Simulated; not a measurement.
# How Li2HfF6 absorbs and reflects light

Wanted: where Li2HfF6 starts to absorb, how strongly, and its refractive index.

Main program and level: unnamed code; DFT, PBE, plane-wave PAW, default files, scalar-relativistic, independent-particle optical response without local fields.

### Step 1. Set-up

The structure is trigonal, space group P-31m (No. 162). The conventional cell has a = 4.975 Å, b = 4.975 Å, c = 4.645 Å, α = 90.00°, β = 90.00°, γ = 120.00°. Nearest to Hf lie 6 F at 2.02 Å. Nearest to F lie 1 Hf at 2.02 Å and 2 Li at 2.02 Å. Nearest to Li lie 6 F at 2.02 Å. Farther neighbours and most contacts between anions are not listed.

### Step 2. Ground state and bands

The self-consistent density comes first; it also tells whether there is a gap, which decides the occupations and the need for a Drude term.

This step: DFT, PBE, plane-wave PAW, default files, scalar-relativistic, ground state.

input.yaml

```yaml
crystal:
  lattice:
    - [4.9748, 0.0, 0.0]
    - [-2.4874, 4.3083031787, 0.0]
    - [0.0, 0.0, 4.6449]
  atoms:
    - { symbol: Hf, position: [0.0, 0.0, 0.0] }
    - { symbol: F, position: [0.0, 0.6722, 0.7446] }
    - { symbol: F, position: [0.3278, 0.3278, 0.7446] }
    - { symbol: F, position: [0.6722, 0.0, 0.7446] }
    - { symbol: F, position: [0.3278, 0.0, 0.2554] }
    - { symbol: F, position: [0.6722, 0.6722, 0.2554] }
    - { symbol: F, position: [0.0, 0.3278, 0.2554] }
    - { symbol: Li, position: [0.6666666667, 0.3333333333, 0.5] }
    - { symbol: Li, position: [0.3333333333, 0.6666666667, 0.5] }
kpoints:
  mp_grid: { grid: [5, 5, 5] }
  band_path:
    path:
      - [[0.0, 0.0, 0.0], [0.5, 0.0, 0.0], [0.33333333, 0.33333333, 0.0], [0.0, 0.0, 0.0], [0.0, 0.0, 0.5], [0.5, 0.0, 0.5], [0.33333333, 0.33333333, 0.5], [0.0, 0.0, 0.5]]
      - [[0.5, 0.0, 0.5], [0.5, 0.0, 0.0]]
      - [[0.33333333, 0.33333333, 0.0], [0.33333333, 0.33333333, 0.5]]
    npoints: 6
scf:
  occupations: { method: fermi_dirac, width: 0.05 }
  n_extra_bands: 13
hamiltonian:
  xc: pbe
  pseudopotentials: { kind: paw }
output:
  forces: true
  stress: true
  populations: true
  write_bands: true
```

Launch:

```console
dft run input.yaml --threads 4 --pin off --max-ram 8192MiB --backend cpu --events-out ev --progress --plain --runs-dir out
```

Numbers of over 12 decimals in the logs are rounded to 6 here.

The log of the run:

```text
scf.n_extra_bands = 13 over 37 filled bands (N_el = 74.0): the run solves 50 bands
Engine: dft, x86_64-unknown-linux-gnu
Pseudopotentials: kind: paw
Pseudopotential: Hf, paw, valence charge 26, recommended cutoff 420 eV (normal), Hf.paw
Pseudopotential: F, paw, valence charge 7, recommended cutoff 420 eV (normal), F.paw
Pseudopotential: Li, paw, valence charge 3, recommended cutoff 420 eV (normal), Li.paw
Functional definition: PBE
  parameter kappa = 0.804
  parameter beta = 0.066725
  exchange = pbe_x(kappa = kappa, mu = beta*pi^2/3)
  correlation = pbe_c(beta = beta)
Crystal: 9 atoms, lattice volume = 99.554 Å³
Basis set: ecut = 420 eV, 1941 PW (Γ), exchange–correlation on 72×72×64 points (8 copies of the dense FFT grid, shifted against one another)
Bands: 50, of which v1, the nominal top of the filled ones, is band 37 counted from 1 (36 counted from 0)
Symmetry: 12 space group operations
Space group: P-31m (ITA 162), of the structure as read, at distance tolerance 4.6e-5 Å
k-points: 19 of 125
Non-local potential: Hf, projectors of the file, l = 0: 3, l = 1: 2, l = 2: 2, l = 3: 3
Non-local potential: F, projectors of the file, l = 0: 2, l = 1: 2, l = 2: 1
Non-local potential: Li, projectors of the file, l = 0: 3, l = 1: 2, l = 2: 1
PAW form: soft (Blöchl's): semilocal exchange-correlation on the pseudo side does not see the compensation charge
PAW one-centre angular grid: Hf, 590 points (default); XC on 64 Gauss nodes
PAW one-centre angular grid: F, 110 points (default); XC on 64 Gauss nodes
PAW one-centre angular grid: Li, 110 points (default); XC on 64 Gauss nodes
Initial density: superposition of atomic densities (neutral atoms: chi_scale 0, normalization atom), corrected by the library's trained network
Initial wavefunctions: pseudopotential atomic-orbital guess
Functional: x = pbe(κ = 0.804, μ = 0.219515), c = pbe(β = 0.066725)
SCF iter   1: F=—  HF=-20995.198550 eV  |F-HF|=—  |Δ(HF+E_count)|=         —  Δρ=7.03e-4  dr2=7.65e-5  ethr=1.77e-3  ⟨swp⟩=5.5  Hψ=3406  notcnv=0  defer=28
preconditioner: auto → Resta (q_TF=auto, 2.597 Å⁻¹)  ε∞=3.2  [insulator: Δε(μ)=7.633 eV  Ē_g=20.862 eV  σ=0.050 eV  W_gap=1.00  n_scr=26 (ndim 8)  ℏωp=30.7 eV  f_vac=0.084  D(μ)=0.00/eV (n_scr^D=0)  ε∞_Penn≈3.2]
SCF iter   2: F=—  HF=-20995.200720 eV  |F-HF|=—  |Δ(HF+E_count)|=   2.17e-3  Δρ=4.05e-4  dr2=6.94e-5  ethr=1.03e-7  ⟨swp⟩=3.0  Hψ=2151  notcnv=0  defer=69
SCF iter   3: F=—  HF=-20995.200970 eV  |F-HF|=—  |Δ(HF+E_count)|=   2.50e-4  Δρ=1.84e-4  dr2=1.40e-5  ethr=9.38e-8  ⟨swp⟩=2.1  Hψ=1178  notcnv=0  defer=69
SCF iter   4: F=—  HF=-20995.201022 eV  |F-HF|=—  |Δ(HF+E_count)|=   5.17e-5  Δρ=6.77e-5  dr2=2.36e-6  ethr=1.89e-8  ⟨swp⟩=2.0  Hψ=1474  notcnv=0  defer=69
SCF iter   5: F=—  HF=-20995.201024 eV  |F-HF|=—  |Δ(HF+E_count)|=   2.00e-6  Δρ=1.90e-5  dr2=3.63e-7  ethr=3.19e-9  ⟨swp⟩=2.0  Hψ=1360  notcnv=0  defer=69
SCF iter   6: F=—  HF=-20995.201024 eV  |F-HF|=—  |Δ(HF+E_count)|=   2.47e-7  Δρ=5.40e-6  dr2=2.87e-8  ethr=1.35e-10  ⟨swp⟩=9.4  Hψ=4226  notcnv=0
SCF iter   7: F=-20995.201024 eV  HF=-20995.201024 eV  |F-HF|=5.28e-9  |Δ(HF+E_count)|=   3.32e-8  Δρ=2.69e-6  dr2=4.73e-9  ethr=3.88e-11  ⟨swp⟩=4.3  Hψ=3020  notcnv=0
SCF 1 converged in 7 iterations: F = -20995.201024 eV  dr2 = 4.73e-9
  greatest PAW one-centre occupation: 1.000 electrons in one spin orbital (limit 2), on the Li atom at site 8 (counted from 0), in its partial waves of l = 0
NSCF: frozen V_eff on 57 k-points
SCF converged after 7 iterations
Free energy (F): -20995.201024 eV
Harris-Foulkes:  -20995.201024 eV  (|F-HF|=5.28e-9)
Internal energy: -20995.201024 eV  (E = F + TS)
E sigma→0 (E₀):  -20995.201024 eV
Fermi energy:    6.882325 eV
--- Per-component energies (eV) ---
  E_band       = -623.037035
  E_kinetic    = 1703.152890
  E_local      = -10796.185225  (includes V_loc(G=0)·N_el)
  E_nonlocal   = -868.062145
  E_hartree    = 4621.106684
  E_xc         = -800.447342
  E_vxc        = -907.501320  (∫ρ·V_xc dr)
  E_paw        = -8172.799940  (= ΣΔE_a)
  E_vpaw       = 1003.330957  (= ΣTr[D̂ρ^β])
  E_aug_tail   = 0.012817  (compensation charges beyond the density's cutoff)
  E_ewald      = -6681.978766
  E_smearing   = -0.000000  (= −TS)
  E_closure    = -0.000000  (closes the sum)
  Σ components = -20995.201024   (vs F -20995.201024, Δ=0.00e0)
--- Forces (eV/Å), atoms counted from 1 ---
  atom   1  Hf     0.00000000    -0.00000000     0.00000000
  atom   2  F      0.05598789    -0.09697387    -0.05833321
  atom   3  F      0.05598789     0.09697387    -0.05833321
  atom   4  F     -0.11197578    -0.00000000    -0.05833321
  atom   5  F      0.11197578     0.00000000     0.05833321
  atom   6  F     -0.05598789    -0.09697387     0.05833321
  atom   7  F     -0.05598789     0.09697387     0.05833321
  atom   8  Li    -0.00000000     0.00000000     0.00000000
  atom   9  Li    -0.00000000    -0.00000000    -0.00000000
  max |Σ_I F_I| component: 4.80e-17 eV/Å
--- Stress (GPa, compression-positive) ---
        3.119054      -0.000000      -0.000000
        0.000000       3.119054       0.000000
       -0.000000       0.000000       3.020533
  P = ⅓ Tr σ = 3.0862 GPa (30.862 kbar)
--- Band table (eV; the first three rows and the last of 19) ---
  k-point 0: bands = [... 33 lower, 2.7758, 2.9922, 2.9922, 3.0688, 10.9940, 10.9975, 10.9975, 11.4759, ... 9 higher]
  k-point 1: bands = [... 33 lower, 2.8677, 2.8677, 2.9795, 2.9795, 10.9732, 10.9732, 11.0454, 11.8856, ... 9 higher]
  k-point 2: bands = [... 33 lower, 2.9714, 2.9714, 2.9992, 2.9992, 10.9326, 10.9326, 11.1328, 12.7740, ... 9 higher]
  k-point 18: bands = [... 33 lower, 2.6124, 2.8288, 2.9300, 2.9405, 10.7628, 10.8154, 10.8942, 13.6890, ... 9 higher]
--- Löwdin populations: 9 sites ---
  site symbol       q [e]
     0     Hf     24.2222
     1      F      7.5165
     2      F      7.5165
     3      F      7.5165
     4      F      7.5165
     5      F      7.5165
     6      F      7.5165
     7     Li      2.2318
     8     Li      2.2318
  spilling = 0.002909 (of n_electrons = 74.000000)
```

Wall time 2.3 s (4 threads of AMD EPYC 7R13 (Zen 3), shared host); peak memory 0.65 GiB; 8.4 s of CPU time.

In the SCF lines HF is the Harris–Foulkes energy and dr2 the Hartree energy of the density residual, in eV; the loop may stop once dr2 is under the threshold and the program's other checks hold. Hψ counts applications of the Hamiltonian.

Numbers from this step:

```
free energy                  : -20995.2010 eV
Fermi energy                 : 6.882 eV
gap by band count            : 7.641 eV
electrons                    : 74
symmetry operations          : 12
pressure                     : 3.086 GPa
gap on the k-mesh            : 7.641 eV
volume                       : 99.55 Å³
gap on the path              : 7.613 eV
least direct gap on the path : 7.722 eV
```

There is a gap, 7.61 eV on the path, so no carriers' term is needed. The cell is left with a pressure of 3.1 GPa and forces up to 0.13 eV/Å, as it stands unrelaxed at this level.

Electronic bands along the path, in eV, zero at the Fermi level; v1 is the highest filled band, c1 the lowest empty one:

```csv
point,v4,v3,v2,v1,c1,c2,c3,c4
Γ,-4.11,-3.89,-3.89,-3.81,4.11,4.12,4.12,4.59
halfway,-4.25,-4.06,-3.92,-3.85,3.96,4.02,4.08,5.33
M,-4.16,-4.08,-3.97,-3.92,3.80,3.92,4.04,6.44
halfway,-4.12,-4.00,-3.96,-3.93,3.82,3.92,3.99,6.66
K,-4.09,-3.96,-3.94,-3.94,3.85,3.92,3.92,7.16
halfway,-4.19,-4.17,-3.91,-3.87,3.93,4.02,4.04,5.55
Γ,-4.11,-3.89,-3.89,-3.81,4.11,4.12,4.12,4.59
halfway,-3.98,-3.98,-3.91,-3.91,4.08,4.08,4.19,5.21
A,-3.91,-3.91,-3.86,-3.86,4.04,4.04,4.27,6.13
halfway,-4.07,-4.03,-3.97,-3.92,3.99,3.99,4.21,6.82
L,-4.14,-4.12,-4.12,-4.04,3.90,3.95,4.18,7.22
halfway,-4.16,-4.13,-4.09,-4.07,3.92,3.94,4.14,7.19
H,-4.15,-4.15,-4.11,-4.11,3.93,3.93,4.10,7.24
halfway,-4.12,-4.04,-3.99,-3.94,3.97,4.00,4.19,6.98
A,-3.91,-3.91,-3.86,-3.86,4.04,4.04,4.27,6.13
jump to L,-4.14,-4.12,-4.12,-4.04,3.90,3.95,4.18,7.22
halfway,-4.15,-4.13,-3.99,-3.92,3.86,3.94,4.10,6.93
M,-4.16,-4.08,-3.97,-3.92,3.80,3.92,4.04,6.44
jump to K,-4.09,-3.96,-3.94,-3.94,3.85,3.92,3.92,7.16
halfway,-4.21,-4.06,-3.92,-3.92,3.92,3.92,3.97,7.70
H,-4.15,-4.15,-4.11,-4.11,3.93,3.93,4.10,7.24
```

### Step 3. Spectrum

With the density converged, the vertical transitions are summed over the zone.

This step: DFT, PBE, plane-wave PAW, default files, scalar-relativistic, independent-particle optical response without local fields.

input.yaml, the sections that differ from step 2:

```yaml
kpoints:
  mp_grid: { grid: [5, 5, 5] }
scf:
  occupations: { method: fixed }
output:
  optics:
    e_range: [0, 14]
    de: 0.05
    sigma: 0.1
    nscf_kmesh: { grid: [6, 6, 5] }
    bands: { spectra_wanted_up_to: 14 }
# crystal, hamiltonian: as in step 2
```

The log of the run:

```text
[...]
Crystal: 9 atoms, lattice volume = 99.554 Å³
Basis set: ecut = 420 eV, 1941 PW (Γ)
Bands: 46, of which v1, the nominal top of the filled ones, is band 37 counted from 1 (36 counted from 0)
Symmetry: 12 space group operations
[...]
k-points: 19 of 125
[...]
SCF iter   1: F=—  HF=-20995.198427 eV  |F-HF|=—  |Δ(HF+E_count)|=         —  Δρ=7.14e-4  dr2=7.91e-5  ethr=1.77e-3  ⟨swp⟩=4.0  Hψ=2707  notcnv=0  defer=113
[...]
SCF iter  10: F=-20995.201364 eV  HF=-20995.201364 eV  |F-HF|=3.64e-12  |Δ(HF+E_count)|=  1.46e-11  Δρ=2.54e-8  dr2=6.70e-13  ethr=1.00e-12  ⟨swp⟩=9.8  Hψ=2846  notcnv=0
SCF 1 converged in 10 iterations: F = -20995.201364 eV  dr2 = 6.70e-13
[...]
NSCF: frozen V_eff on 27 k-points
[...]
output.optics: what the bands over the 65 summed would add to eps1, eps2 and the energy-loss function is held between a lower and an upper bound (9 Lanczos steps). eps1, eps2 and their loss function (loss_summed_bands) are given on every row as the summed bands alone make them. Along an axis, on a row where the two bounds hold the loss function to about 1 % of the greater of itself and 0.5 % of |1/eps|, its cell (loss_completed) is given, with the completed eps1 and eps2 that it is formed of (a cell that is left empty reads nan in the table and null in the record). The two bounds hold it so along every axis on all 281 rows up to 14.000 eV. [rest of the remark cut]
SCF converged after 10 iterations
Free energy (F): -20995.201364 eV
[...]
Internal energy: -20995.201364 eV  (E = F + TS)
E sigma→0 (E₀):  -20995.201364 eV
Fermi energy:    3.068905 eV
[...]
--- Band table (eV; the first three rows and the last of 19) ---
  k-point 0: bands = [... 33 lower, 2.7758, 2.9922, 2.9922, 3.0689, 10.9940, 10.9976, 10.9976, 11.4763, ... 5 higher]
  k-point 1: bands = [... 33 lower, 2.8678, 2.8678, 2.9795, 2.9795, 10.9732, 10.9732, 11.0454, 11.8860, ... 5 higher]
  k-point 2: bands = [... 33 lower, 2.9715, 2.9715, 2.9992, 2.9992, 10.9326, 10.9326, 11.1327, 12.7745, ... 5 higher]
  k-point 18: bands = [... 33 lower, 2.6125, 2.8289, 2.9300, 2.9406, 10.7628, 10.8155, 10.8942, 13.6893, ... 5 higher]
```

The job ended after 36 s (4 threads; peak memory 1.5 GiB; 2.3 min of CPU time).

This step gave:

| Property | Result |
| --- | --- |
| electronic dielectric constant ε∞, mean over x, y and z (by symmetry where fewer were run) | 2.482 |
| absorption onset, first axis (α over 10⁴ cm⁻¹, or the direct gap if that lies higher) | 7.723 eV |
| main peak of Im epsilon, first axis | 8.393 eV |
| least direct gap on the mesh | 7.722 eV |
| bands summed | 65 |
| spectra valid up to | 24.56 eV |
| program's estimate of the k-sum error in Im epsilon | 0.12 % |
| electrons in the f-sum | 26.51 |

Table of Im ε by photon energy; read off at these points:

```
photon energy (eV)  E ∥ x or y   E ∥ z
             7.250           0       0
             7.500      8.3e-6  7.9e-4
             7.750      0.0975    1.01
             7.950        1.92    4.28
             8.000        2.53    4.19
             8.250        4.85    3.62
             8.400        5.01    3.52
             8.500        4.44    3.34
             8.750        2.28    2.38
             9.000        1.95    1.83
             9.250        1.50    1.82
             9.500        1.31    1.46
             9.750        1.25    1.34
            10.000        1.04    1.17
            10.250        1.08    1.09
            10.500        1.10    1.02
            10.750        1.20    1.15
            11.000        1.10    1.05
            11.250        1.26    1.09
            11.500        1.97    1.60
            11.750        2.54    2.88
            11.900        2.64    3.44
            12.000        2.75    3.23
            12.250        3.15    3.37
            12.450        3.31    3.41
            12.500        3.28    3.38
            12.750        3.15    3.04
            13.000        2.55    2.23
            13.250        2.17    1.98
            13.500        1.65    2.04
            13.750        1.37    1.71
            14.000        1.03    1.32
```

Re ε against photon energy:

```csv
photon energy (eV),E ∥ x or y,E ∥ z
0.0,2.47,2.50
0.5,2.48,2.5
1.0,2.48,2.51
1.5,2.50,2.52
2.0,2.51,2.54
2.5,2.54,2.56
3.0,2.57,2.59
3.5,2.61,2.64
4.0,2.65,2.69
4.5,2.72,2.75
5.0,2.79,2.83
5.5,2.90,2.95
6.0,3.04,3.10
6.5,3.24,3.32
7.0,3.57,3.71
7.5,4.28,4.68
8.0,6.37,4.29
8.5,1.46,2.10
9.0,1.46,1.76
9.5,1.85,1.68
10.0,2.06,2.04
10.5,2.42,2.35
11.0,2.68,2.66
11.5,3.40,3.83
12.0,2.72,2.50
12.5,1.54,1.35
13.0,0.496,0.527
13.5,0.300,0.594
14.0,0.568,0.412
```

Loss function −Im 1/ε at q → 0 against energy loss; read off at these points:

| energy loss (eV) | E ∥ x or y | E ∥ z |
| --- | --- | --- |
| 7.5 | 0 | 3.6e-5 |
| 8.0 | 0.0538 | 0.116 |
| 8.5 | 0.203 | 0.215 |
| 9.0 | 0.328 | 0.283 |
| 9.5 | 0.255 | 0.295 |
| 10.0 | 0.196 | 0.212 |
| 10.5 | 0.156 | 0.155 |
| 11.0 | 0.132 | 0.128 |
| 11.5 | 0.128 | 0.0929 |
| 12.0 | 0.184 | 0.193 |
| 12.5 | 0.250 | 0.255 |
| 13.0 | 0.378 | 0.425 |
| 13.5 | 0.586 | 0.453 |
| 14.0 | 0.745 | 0.690 |

Table of refractive index n and extinction k by photon energy:

| photon energy (eV) | n, E ∥ x or y | k, E ∥ x or y | n, E ∥ z | k, E ∥ z |
| --- | --- | --- | --- | --- |
| 0 | 1.57 | 0 | 1.58 | 0 |
| 1 | 1.58 | 0 | 1.58 | 0 |
| 2 | 1.59 | 0 | 1.59 | 0 |
| 3 | 1.60 | 0 | 1.61 | 0 |
| 4 | 1.63 | 0 | 1.64 | 0 |
| 5 | 1.67 | 0 | 1.68 | 0 |
| 6 | 1.74 | 0 | 1.76 | 0 |
| 7 | 1.89 | 0 | 1.93 | 0 |
| 8 | 2.57 | 0.492 | 2.27 | 0.924 |
| 9 | 1.40 | 0.698 | 1.47 | 0.624 |
| 10 | 1.48 | 0.353 | 1.48 | 0.395 |
| 11 | 1.67 | 0.331 | 1.66 | 0.315 |
| 12 | 1.81 | 0.758 | 1.82 | 0.890 |
| 13 | 1.24 | 1.02 | 1.19 | 0.939 |
| 14 | 0.933 | 0.550 | 0.948 | 0.697 |

Values under 1 per cm are given as 1. Absorption coefficient against photon energy:

```csv
photon energy (eV),E ∥ x or y (1/cm),E ∥ z (1/cm)
0.000,1,1
0.500,1,1
1.000,1,1
1.500,1,1
2.000,1,1
2.500,1,1
3.000,1,1
3.500,1,1
4.000,1,1
4.500,1,1
5.000,1,1
5.500,1,1
6.000,1,1
6.500,1,1
7.000,1,1
7.500,1.52,139
8.000,4.0e5,7.5e5
8.500,1.1e6,8.3e5
9.000,6.4e5,5.7e5
9.500,4.4e5,5.0e5
10.000,3.6e5,4.0e5
10.500,3.7e5,3.5e5
11.000,3.7e5,3.5e5
11.500,6.0e5,4.7e5
12.000,9.2e5,1.1e6
12.500,1.3e6,1.4e6
13.000,1.4e6,1.2e6
13.500,1.1e6,1.2e6
14.000,7.8e5,9.9e5
```

From ε follow the optical constants at some laser and lamp lines:

| wavelength (nm) | n xy | k xy | R (%) xy | 1/α xy | n z | k z | R (%) z | 1/α z |
| --- | --- | --- | --- | --- | --- | --- | --- | --- |
| 1550 | 1.57 | 0.000 | 5.0 | over 1 mm | 1.58 | 0.000 | 5.1 | over 1 mm |
| 1064 | 1.58 | 0.000 | 5.0 | over 1 mm | 1.58 | 0.000 | 5.1 | over 1 mm |
| 800 | 1.58 | 0.000 | 5.1 | over 1 mm | 1.59 | 0.000 | 5.2 | over 1 mm |
| 633 | 1.58 | 0.000 | 5.1 | over 1 mm | 1.59 | 0.000 | 5.2 | over 1 mm |
| 532 | 1.59 | 0.000 | 5.2 | over 1 mm | 1.60 | 0.000 | 5.3 | over 1 mm |
| 450 | 1.60 | 0.000 | 5.3 | over 1 mm | 1.61 | 0.000 | 5.4 | over 1 mm |
| 248 | 1.67 | 0.000 | 6.3 | over 1 mm | 1.68 | 0.000 | 6.5 | over 1 mm |

A film 1 µm thick would pass 90 % of daylight and look colourless in transmission (x = 0.313, y = 0.329).

The f-sum over the summed bands holds 26.5 of the cell's 74 electrons outside the frozen cores, 38 of which lie in bands more than 12 eV below the Fermi level, whose transitions come at higher energies. Up to 14 eV the strength has a mean oscillator energy of 10.6 eV, and these transitions give 54 % of ε∞ − 1 along x; the rest comes from higher ones.

(Continued in part 2 of 2.)

[Logs are printed without paths, hosts, clocks, repeated set-up lines and the standing remarks that a program may print on its own settings, such as how far it seeks lower states.]

[Hosts, paths, dates, database ids (printed as entryN), source tags and the programs' standing remarks are cut or masked in the printed files.]
